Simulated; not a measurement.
# GdCu2: parallel and opposed starts

Does GdCu2 prefer parallel or opposed moments?

Main program and level: unnamed code; PBE with U = 6 eV on Gd f; plane-wave spin-polarised DFT, collinear, default PAW files, self-consistent single point.

In doubt: warnings of the run leave room for a lower electronic state (steps 3, 4), so energies may not be the lowest and differences between runs may mislead.

### Step 1. Set-up

The structure is orthorhombic, space group Imma (No. 74). The conventional cell has a = 4.303 Å, b = 6.882 Å, c = 7.273 Å, α = 90.00°, β = 90.00°, γ = 90.00°. Gd has 12 Cu at 2.96 to 3.13 Å nearest. Nearest to Cu lie 4 Cu at 2.48 to 2.70 Å and 6 Gd at 2.96 to 3.13 Å. Farther neighbours are not listed.

Structure file:

```cif
data_structure
_symmetry_space_group_name_H-M 'Imma'
_symmetry_Int_Tables_number 74
_cell_length_a 4.3034
_cell_length_b 6.8823
_cell_length_c 7.2733
_cell_angle_alpha 90.000
_cell_angle_beta 90.000
_cell_angle_gamma 90.000
_cell_volume 215.42
loop_
_atom_site_label
_atom_site_type_symbol
_atom_site_symmetry_multiplicity
_atom_site_Wyckoff_symbol
_atom_site_fract_x
_atom_site_fract_y
_atom_site_fract_z
_atom_site_occupancy
Gd1 Gd 4 e 0.50000 0.25000 0.45664 1
Cu1 Cu 8 h 0.50000 0.05399 0.83501 1
```

### Step 2. Order 1, typed as ferro ++

The first start has every moment pointing the same way.

File input.yaml:

```yaml
crystal:
  lattice:
    - [-2.151724835, 3.4411569652, 3.6366622102]
    - [2.151724835, -3.4411569652, 3.6366622102]
    - [2.151724835, 3.4411569652, -3.6366622102]
  atoms:
    - { symbol: Gd, position: [0.7066358, 0.9566358, 0.75], spin: 7.0 }
    - { symbol: Gd, position: [0.2933642, 0.0433642, 0.25], spin: 7.0 }
    - { symbol: Cu, position: [0.88900312, 0.33500907, 0.55399405] }
    - { symbol: Cu, position: [0.11099688, 0.66499093, 0.44600595] }
    - { symbol: Cu, position: [0.71898498, 0.66499093, 0.05399405] }
    - { symbol: Cu, position: [0.28101502, 0.33500907, 0.94600595] }
magnetization:
  spin_polarized: true
kpoints:
  mp_grid: { grid: [12, 12, 12] }
hamiltonian:
  xc: pbe
  hubbard: { sites: [{ species: Gd, l: f, u_eff: 6.0 }] }
scf:
  occupations: { method: fermi_dirac, width: 0.1 }
checkpoint:
  write: ground.run
  compress: false
  write_wavefunctions: false
  write_every: 100000
```

Started as:

```console
$ dft run input.yaml --threads 4 --pin off --max-ram 8192MiB --backend cpu --events-out ev --progress --plain --runs-dir out
```

Numbers of over 12 decimals in the logs are rounded to 6 here.

The program printed:

```text
Gd: projections on atomic orbitals take those of the free atom [Kr 4d10] 4f7 5s2 5p6 5d1 6s2, of charge +0.00 (hamiltonian.pseudopotentials.projection_atoms); the dataset's partial waves leave at most 2.5e-4 of an orbital's norm unspanned inside its sphere
Cu: projections on atomic orbitals take those of the free atom [Ne] 3s2 3p6 3d10 4s1, of charge +0.00 (hamiltonian.pseudopotentials.projection_atoms); the dataset's partial waves leave at most 2.0e-6 of an orbital's norm unspanned inside its sphere
Engine: dft, aarch64-unknown-linux-gnu
Pseudopotentials: kind: paw
Pseudopotential: Gd, paw, valence charge 18, recommended cutoff 420 eV (normal), Gd.paw
Pseudopotential: Cu, paw, valence charge 19, recommended cutoff 420 eV (normal), Cu.paw
Functional definition: PBE
  parameter kappa = 0.804
  parameter beta = 0.066725
  exchange = pbe_x(kappa = kappa, mu = beta*pi^2/3)
  correlation = pbe_c(beta = beta)
Crystal: 6 atoms, lattice volume = 107.710 Å³
Basis set: ecut = 420 eV, 2117 PW (Γ)
Bands: 76, of which v1, the nominal top of the filled ones, is band 56 counted from 1 (55 counted from 0)
Symmetry: 8 space group operations
Space group: Imma (ITA 74), of the structure as read, at distance tolerance 4.8e-5 Å
Magnetic group: BNS 74.554 (UNI 652), of the structure as read, at distance tolerance 4.8e-5 Å
k-points: 280 of 1728
Non-local potential: Gd, projectors of the file, l = 0: 3, l = 1: 2, l = 2: 2, l = 3: 3
Non-local potential: Cu, projectors of the file, l = 0: 3, l = 1: 2, l = 2: 3, l = 3: 1
PAW form: soft (Blöchl's): semilocal exchange-correlation on the pseudo side does not see the compensation charge
PAW one-centre angular grid: Gd, 590 points (default); XC on 64 Gauss nodes
PAW one-centre angular grid: Cu, 590 points (default); XC on 64 Gauss nodes
Initial density: superposition of atomic densities (chi_scale 0.1, normalization cell, long waves kept (reshape's long-wave potential 0.00 eV rms))
Starting moments: Σ|m| = 14 μB on 2 of 6 sites
Initial wavefunctions: pseudopotential atomic-orbital guess
Functional: x = pbe(κ = 0.804, μ = 0.219515), c = pbe(β = 0.066725)
SCF iter   1: F=—  HF=-45190.954188 eV  |F-HF|=—  |Δ(HF+E_count)|=         —  Δρ=3.28e-1 (↑3.28e-1 ↓3.23e-1)  dr2=3.75e2  dr2_m=2.90e-1  M=14.140 μB ∫|m|=14.600 μB  β_m=0.30  ethr=3.10e-3  ⟨swp⟩=5.6  Hψ=129269  notcnv=0  defer=155
Mixer restart at iter 1: flushing history
preconditioner: auto → Kerker (q_TF=auto, 2.746 Å⁻¹)  [metal: Δε(μ)=0.000 eV  Ē_g=9.153 eV  σ=0.100 eV  W_gap=0.00  n_scr=36 (ndim 8)  ℏωp=31.2 eV  f_vac=0.000  D(μ)=14.65/eV (n_scr^D=230)]
spin=Collinear: Kerker preconditioning applied to the charge; magnetization (m = ρ↑ − ρ↓) channel mixes plain (no charge-response kernel on spin).
SCF iter   2: F=—  HF=-45179.886751 eV  |F-HF|=—  |Δ(HF+E_count)|=    1.11e1  Δρ=1.34e-1 (↑1.32e-1 ↓1.34e-1)  dr2=3.68e1  dr2_m=4.30e-1  M=14.513 μB ∫|m|=14.518 μB  β_m=0.26  ethr=3.10e-3  ⟨swp⟩=4.0  Hψ=127869  notcnv=0  defer=668
SCF iter   3: F=—  HF=-45165.857128 eV  |F-HF|=—  |Δ(HF+E_count)|=    1.40e1  Δρ=4.46e-2 (↑3.46e-2 ↓4.46e-2)  dr2=2.23e0  dr2_m=3.49e-1  M=14.560 μB ∫|m|=14.575 μB  β_m=0.42  ethr=3.10e-3  ⟨swp⟩=3.3  Hψ=112625  notcnv=0  defer=1896
SCF iter   4: F=—  HF=-45166.016276 eV  |F-HF|=—  |Δ(HF+E_count)|=   1.59e-1  Δρ=2.76e-2 (↑2.46e-2 ↓2.76e-2)  dr2=2.08e0  dr2_m=1.45e-1  M=14.673 μB ∫|m|=14.770 μB  β_m=0.71  ethr=1.99e-3  ⟨swp⟩=3.0  Hψ=96550  notcnv=0  defer=1917
SCF iter   5: F=—  HF=-45166.617440 eV  |F-HF|=—  |Δ(HF+E_count)|=   6.01e-1  Δρ=2.44e-2 (↑2.44e-2 ↓2.16e-2)  dr2=1.63e0  dr2_m=8.02e-3  M=14.763 μB ∫|m|=14.845 μB  β_m=0.60  ethr=1.86e-3  ⟨swp⟩=2.6  Hψ=76251  notcnv=0  defer=1863
SCF iter   6: F=—  HF=-45166.548399 eV  |F-HF|=—  |Δ(HF+E_count)|=   6.90e-2  Δρ=2.08e-2 (↑2.08e-2 ↓1.91e-2)  dr2=1.28e0  dr2_m=1.63e-3  M=14.770 μB ∫|m|=14.853 μB  β_m=0.80  ethr=1.45e-3  ⟨swp⟩=2.0  Hψ=54623  notcnv=0  defer=3145
SCF iter   7: F=—  HF=-45166.423794 eV  |F-HF|=—  |Δ(HF+E_count)|=   1.25e-1  Δρ=1.08e-2 (↑1.08e-2 ↓1.07e-2)  dr2=4.32e-1  dr2_m=1.09e-4  M=14.760 μB ∫|m|=14.847 μB  β_m=0.90  ethr=1.14e-3  ⟨swp⟩=2.0  Hψ=49140  notcnv=0  defer=3167
SCF iter   8: F=—  HF=-45166.393497 eV  |F-HF|=—  |Δ(HF+E_count)|=   3.03e-2  Δρ=7.59e-3 (↑7.59e-3 ↓7.44e-3)  dr2=2.24e-1  dr2_m=1.27e-4  M=14.766 μB ∫|m|=14.856 μB  β_m=0.74  ethr=3.85e-4  ⟨swp⟩=1.6  Hψ=53335  notcnv=0  defer=3011
SCF iter   9: F=—  HF=-45166.376085 eV  |F-HF|=—  |Δ(HF+E_count)|=         —  Δρ=5.08e-3 (↑5.07e-3 ↓5.08e-3)  dr2=1.06e-1  dr2_m=8.61e-5  M=14.773 μB ∫|m|=14.868 μB  β_m=0.74  ethr=2.00e-4  ⟨swp⟩=1.0  Hψ=42742  notcnv=0  defer=2998
Mixer restart at iter 9: flushing history
SCF iter  10: F=—  HF=-45166.398486 eV  |F-HF|=—  |Δ(HF+E_count)|=   2.24e-2  Δρ=8.47e-3 (↑8.47e-3 ↓7.88e-3)  dr2=1.53e-1  dr2_m=1.65e-4  M=14.782 μB ∫|m|=14.899 μB  β_m=0.31  ethr=9.46e-5  ⟨swp⟩=2.0  Hψ=77196  notcnv=0  defer=2988
SCF iter  11: F=—  HF=-45166.365539 eV  |F-HF|=—  |Δ(HF+E_count)|=   3.29e-2  Δρ=2.77e-3 (↑2.77e-3 ↓2.54e-3)  dr2=1.30e-2  dr2_m=6.26e-5  M=14.783 μB ∫|m|=14.891 μB  β_m=0.70  ethr=9.46e-5  ⟨swp⟩=2.1  Hψ=66697  notcnv=0  defer=2849
SCF iter  12: F=—  HF=-45166.360251 eV  |F-HF|=—  |Δ(HF+E_count)|=   5.29e-3  Δρ=8.85e-4 (↑8.85e-4 ↓7.61e-4)  dr2=1.40e-3  dr2_m=1.12e-5  M=14.794 μB ∫|m|=14.901 μB  β_m=0.81  ethr=1.16e-5  ⟨swp⟩=2.5  Hψ=75895  notcnv=0  defer=2862
SCF iter  13: F=—  HF=-45166.360282 eV  |F-HF|=—  |Δ(HF+E_count)|=   3.08e-5  Δρ=3.08e-4 (↑3.08e-4 ↓2.38e-4)  dr2=1.53e-4  dr2_m=5.85e-6  M=14.797 μB ∫|m|=14.904 μB  β_m=0.80  ethr=1.25e-6  ⟨swp⟩=2.0  Hψ=58297  notcnv=0  defer=2862
SCF iter  14: F=—  HF=-45166.360242 eV  |F-HF|=—  |Δ(HF+E_count)|=   3.91e-5  Δρ=1.59e-4 (↑1.59e-4 ↓1.59e-4)  dr2=9.22e-5  dr2_m=2.05e-7  M=14.800 μB ∫|m|=14.907 μB  β_m=0.89  ethr=1.36e-7  ⟨swp⟩=2.0  Hψ=60631  notcnv=0  defer=2862
SCF iter  15: F=—  HF=-45166.360244 eV  |F-HF|=—  |Δ(HF+E_count)|=   1.90e-6  Δρ=6.77e-5 (↑6.41e-5 ↓6.77e-5)  dr2=1.44e-5  dr2_m=4.53e-8  M=14.801 μB ∫|m|=14.909 μB  β_m=0.94  ethr=8.24e-8  ⟨swp⟩=1.3  Hψ=43361  notcnv=0  defer=2862
SCF iter  16: F=—  HF=-45166.360244 eV  |F-HF|=—  |Δ(HF+E_count)|=   5.92e-7  Δρ=4.13e-6 (↑3.73e-6 ↓4.13e-6)  dr2=1.98e-8  dr2_m=9.67e-9  M=14.802 μB ∫|m|=14.910 μB  β_m=0.97  ethr=1.28e-8  ⟨swp⟩=2.1  Hψ=56750  notcnv=0  defer=2862
SCF iter  17: F=-45166.360244 eV  HF=-45166.360244 eV  |F-HF|=1.46e-11  |Δ(HF+E_count)|=   3.54e-8  Δρ=1.33e-6 (↑1.02e-6 ↓1.33e-6)  dr2=2.33e-9  dr2_m=8.75e-10  M=14.802 μB ∫|m|=14.911 μB  ethr=1.77e-11  ⟨swp⟩=2.0  Hψ=128009  notcnv=0
SCF 1 converged in 17 iterations: F = -45166.360244 eV  dr2 = 2.33e-9
  greatest PAW one-centre occupation: 1.000 electrons in one spin orbital (limit 2), on the Cu atom at site 5 (counted from 0), in its partial waves of l = 0
SCF converged after 17 iterations
Magnetization: 14.8023 μB (63.4012 up, 48.5988 down)
Absolute magnetization: 14.9140 μB (∫|ρ↑−ρ↓|, with the PAW one-centre terms)
Spin contamination: 0.0448 ħ² per cell (⟨S²⟩ above its minimum at these occupations)
Per-site moments (μB) at R_I (Å): [(7.125112, 1.219926), (7.125112, 1.219926), (-0.00453862, 1.023723), (-0.00453862, 1.023723), (-0.00453862, 1.023723), (-0.00453862, 1.023723)]
Free energy (F): -45166.360244 eV
Harris-Foulkes:  -45166.360244 eV  (|F-HF|=1.46e-11)
Internal energy: -45166.230772 eV  (E = F + TS)
E sigma→0 (E₀):  -45166.295508 eV
Entropy (-TS):   -0.129472 eV (-21.579 meV/atom)
Fermi energy:    15.086068 eV
--- Per-component energies (eV) ---
  E_band       = -1597.823743
  E_kinetic    = 2012.596067
  E_local      = -22545.127615  (includes V_loc(G=0)·N_el)
  E_nonlocal   = 2116.851689
  E_hartree    = 9913.259349
  E_xc         = -828.504904
  E_vxc        = -972.823009  (∫ρ·V_xc dr)
  E_hubbard    = 0.136502  (on-site DFT+U / exact-exchange correction)
  E_vhub       = -41.827274  (the Hubbard potential's part of the band-sum identity)
  E_paw        = -19537.336002  (= ΣΔE_a)
  E_vpaw       = -1994.009006  (= ΣTr[D̂ρ^β])
  E_aug_tail   = 0.001200  (compensation charges beyond the density's cutoff)
  E_ewald      = -16298.107058
  E_smearing   = -0.129472  (= −TS)
  E_closure    = 0.000000  (closes the sum)
  Σ components = -45166.360244   (vs F -45166.360244, Δ=0.00e0)
Occupation matrices written to <dir>
```

Wall time 2.5 min (4 threads of Arm Neoverse V1, shared host); peak memory 3.5 GiB.

Site moment by atom:

```
atom  site moment (μB)
 Gd1              7.13
 Gd2              7.13
 Cu3              0.00
 Cu4              0.00
 Cu5              0.00
 Cu6              0.00
```

The run ends ferromagnetic, with moments up to 7.13 μB.

### Step 3. Start 2: antiferro +−

Opposed moments come next; the k mesh has the same density, so that energies compare.

Changes to input.yaml since step 2:

```diff
@@ -7,3 +7,3 @@
     - { symbol: Gd, position: [0.7066358, 0.9566358, 0.75], spin: 7.0 }
-    - { symbol: Gd, position: [0.2933642, 0.0433642, 0.25], spin: 7.0 }
+    - { symbol: Gd, position: [0.2933642, 0.0433642, 0.25], spin: -7.0 }
     - { symbol: Cu, position: [0.88900312, 0.33500907, 0.55399405] }
```

The program printed:

```text
[...]
Crystal: 6 atoms, lattice volume = 107.710 Å³
Basis set: ecut = 420 eV, 2117 PW (Γ)
Bands: 76, of which v1, the nominal top of the filled ones, is band 56 counted from 1 (55 counted from 0)
Symmetry: 4 space group operations
[...]
k-points: 280 of 1728 (time reversal used)
[...]
Starting moments: Σ|m| = 14 μB on 2 of 6 sites
Starting magnetic order: antiferromagnet; an inversion exchanges its spin sublattices: spin-degenerate at every k-point
[...]
SCF iter   1: F=—  HF=-45191.015589 eV  |F-HF|=—  |Δ(HF+E_count)|=         —  Δρ=3.26e-1 (↑3.26e-1 ↓3.26e-1)  dr2=3.77e2  dr2_m=2.98e-1  M=-0.000 μB ∫|m|=14.678 μB  β_m=0.30  ethr=3.10e-3  ⟨swp⟩=5.6  Hψ=133199  notcnv=0  defer=308
[...]
SCF iter  18: F=-45166.349241 eV  HF=-45166.349241 eV  |F-HF|=1.09e-10  |Δ(HF+E_count)|=   2.53e-8  Δρ=1.11e-6 (↑1.03e-6 ↓1.11e-6)  dr2=3.47e-9  dr2_m=1.45e-10  M=-0.000 μB ∫|m|=14.661 μB  ethr=3.78e-11  ⟨swp⟩=1.9  Hψ=118926  notcnv=0
SCF 1 converged in 18 iterations: F = -45166.349241 eV  dr2 = 3.47e-9
[...]
WARN: an SCF from ferromagnetic starting moments (-7.00, -7.00, 0.00, 0.00, 0.00, 0.00 Bohr magnetons, atom by atom) was not made, by what the run has read of turns of its moments that order reads lower: the deck asks for what bars it, or types moments that do (magnetization.spin_polarized, in the input reference, names some of the keys), or the run goes by scf.lower_state_search: light, the default, which as a rule tries one only behind a close that has lost an order of both signs, or on which an open d or half-filled 4f shell of a PAW file has lost a moment that was set nearer to Hund's than to what is left; [rest of the remark cut]
SCF converged after 18 iterations
Magnetization: -0.0000 μB (56.0000 up, 56.0000 down)
Absolute magnetization: 14.6739 μB (∫|ρ↑−ρ↓|, with the PAW one-centre terms)
[...]
Per-site moments (μB) at R_I (Å): [(7.099220, 1.219926), (-7.099220, 1.219926), (-0.00031939, 1.023723), (0.0003194, 1.023723), (0.0003194, 1.023723), (-0.00031939, 1.023723)]
Free energy (F): -45166.349241 eV
[...]
Internal energy: -45166.225885 eV  (E = F + TS)
E sigma→0 (E₀):  -45166.287563 eV
Entropy (-TS):   -0.123356 eV (-20.559 meV/atom)
Fermi energy:    15.076337 eV
[...]
Occupation matrices written to <dir>
```

Wall time 4.8 min (4 threads); peak memory 3.6 GiB; 19 min of CPU time.

Site moment by atom:

```
atom  site moment (μB)
 Gd1              7.10
 Gd2             -7.10
 Cu3              0.00
 Cu4              0.00
 Cu5              0.00
 Cu6              0.00
```

The run ends antiferromagnetic, with moments up to 7.10 μB, 1.83 meV an atom above the first run in free energy.

### Step 4. Order 3, typed as antiferro q=(1/2,1/2,1/2) +−−+

Wavevectors q are in fractions of the reciprocal vectors of the first cell as typed.

The cell is doubled to 12 atoms to hold this order.

input.yaml, the sections that differ from step 3:

```yaml
crystal:
  lattice:
    - [-4.30344967, 6.8823139304, 7.2733244204]
    - [0.0, 0.0, 7.2733244204]
    - [0.0, 6.8823139304, 0.0]
  atoms:
    - { symbol: Gd, position: [0.5, 0.9566358, 0.75], spin: 7.0 }
    - { symbol: Gd, position: [0.0, 0.9566358, 0.75], spin: -7.0 }
    - { symbol: Gd, position: [0.0, 0.0433642, 0.25], spin: -7.0 }
    - { symbol: Gd, position: [0.5, 0.0433642, 0.25], spin: 7.0 }
    - { symbol: Cu, position: [0.0, 0.33500907, 0.55399405] }
    - { symbol: Cu, position: [0.5, 0.33500907, 0.55399405] }
    - { symbol: Cu, position: [0.5, 0.66499093, 0.44600595] }
    - { symbol: Cu, position: [0.0, 0.66499093, 0.44600595] }
    - { symbol: Cu, position: [0.0, 0.66499093, 0.05399405] }
    - { symbol: Cu, position: [0.5, 0.66499093, 0.05399405] }
    - { symbol: Cu, position: [0.5, 0.33500907, 0.94600595] }
    - { symbol: Cu, position: [0.0, 0.33500907, 0.94600595] }
kpoints:
  mp_grid: { grid: [6, 12, 12] }
# magnetization, hamiltonian, scf, checkpoint: as in step 3
```

The program printed:

```text
[...]
Free energy (F): -90332.700648 eV
[...]
Internal energy: -90332.454738 eV  (E = F + TS)
E sigma→0 (E₀):  -90332.577693 eV
Entropy (-TS):   -0.245910 eV (-20.492 meV/atom)
Fermi energy:    15.077665 eV
[...]
Occupation matrices written to <dir>
[key lines of the parts left out:]
SCF converged after 15 iterations
Magnetization: 0.0000 μB (112.0000 up, 112.0000 down)
```

The job ended after 4.7 min (4 threads; peak memory 6.4 GiB).

Site moment by atom:

```
atom  site moment (μB)
 Gd1              7.10
 Gd2             -7.10
 Gd3             -7.10
 Gd4              7.10
 Cu5              0.00
 Cu6              0.00
 Cu7              0.00
 Cu8              0.00
 Cu9              0.00
Cu10              0.00
Cu11              0.00
Cu12              0.00
```

The run ends antiferromagnetic, with moments up to 7.10 μB, 1.65 meV an atom above the first run in free energy.

### Step 5. Start 4: antiferro q=(0,1/2,0) +−−+

This order needs a doubled cell of 12 atoms.

This run holds the same structure in another cell (a 10.899 → 5.449 Å, b 7.273 → 10.899 Å, c 6.882 → 5.449 Å, α 90.0 → 133.5°, β 50.8 → 101.7°, γ 48.1 → 96.3°).

input.yaml, the sections that differ from step 4:

```yaml
crystal:
  lattice:
    - [-2.151724835, 3.4411569652, 3.6366622102]
    - [4.30344967, -6.8823139304, 7.2733244204]
    - [2.151724835, 3.4411569652, -3.6366622102]
  atoms:
    - { symbol: Gd, position: [0.7066358, 0.4783179, 0.75], spin: 7.0 }
    - { symbol: Gd, position: [0.7066358, 0.9783179, 0.75], spin: -7.0 }
    - { symbol: Gd, position: [0.2933642, 0.0216821, 0.25], spin: -7.0 }
    - { symbol: Gd, position: [0.2933642, 0.5216821, 0.25], spin: 7.0 }
    - { symbol: Cu, position: [0.88900312, 0.167504535, 0.55399405] }
    - { symbol: Cu, position: [0.88900312, 0.667504535, 0.55399405] }
    - { symbol: Cu, position: [0.11099688, 0.332495465, 0.44600595] }
    - { symbol: Cu, position: [0.11099688, 0.832495465, 0.44600595] }
    - { symbol: Cu, position: [0.71898498, 0.332495465, 0.05399405] }
    - { symbol: Cu, position: [0.71898498, 0.832495465, 0.05399405] }
    - { symbol: Cu, position: [0.28101502, 0.167504535, 0.94600595] }
    - { symbol: Cu, position: [0.28101502, 0.667504535, 0.94600595] }
kpoints:
  mp_grid: { grid: [12, 6, 12] }
# magnetization, hamiltonian, scf, checkpoint: as in step 4
```

The program printed:

```text
Gd: projections on atomic orbitals take those of the free atom [Kr 4d10] 4f7 5s2 5p6 5d1 6s2, of charge +0.00 (hamiltonian.pseudopotentials.projection_atoms); the dataset's partial waves leave at most 2.5e-4 of an orbital's norm unspanned inside its sphere
Cu: projections on atomic orbitals take those of the free atom [Ne] 3s2 3p6 3d10 4s1, of charge +0.00 (hamiltonian.pseudopotentials.projection_atoms); the dataset's partial waves leave at most 2.0e-6 of an orbital's norm unspanned inside its sphere
Engine: dft, aarch64-unknown-linux-gnu
Pseudopotentials: kind: paw
[...]
with nothing else changed it takes a maximum of at least 9.80 GiB, with nothing to spare, and 10.78 GiB leaves up to a tenth: --max-ram 10.78GiB where that set the maximum, else more of the term that did, and with no share typed, where 10.78 GiB is over 0.88 of the host's memory or its container's limit, a share of 0.88 or more that holds the maximum too (--max-ram-frac F), where one does; The budget is ten elevenths [...]
```

The job ended after 20 s (4 threads; peak memory 2.6 GiB).

The input was rejected at the start.

The program's message: “Error: memory limit exceeded: the `scf loop` phase needs 9.79 GiB against the run's memory maximum of 8.00 GiB; largest carriers: wavefunctions 4.62 GiB, hubbard atomic tables 2.25 GiB, open shells' s …”

The program's reason: memory limit exceeded: the `scf loop` phase needs 9.79 GiB against the run's memory maximum of 8.00 GiB.

(Part 1 of 2 ends here.)

[Logs and program files are shortened in this print: banners, set-up blocks, solver, clock and traceback lines can be left out without a mark of their own.]

[Logs are printed without paths, hosts, clocks, repeated set-up lines and the standing remarks that a program may print on its own settings, such as how far it seeks lower states.]

[Hosts, paths, dates, database ids (printed as entryN), source tags and the programs' standing remarks are cut or masked in the printed files.]

[Where a cell is said to come from a database of computed structures, the database is the Materials Project.]
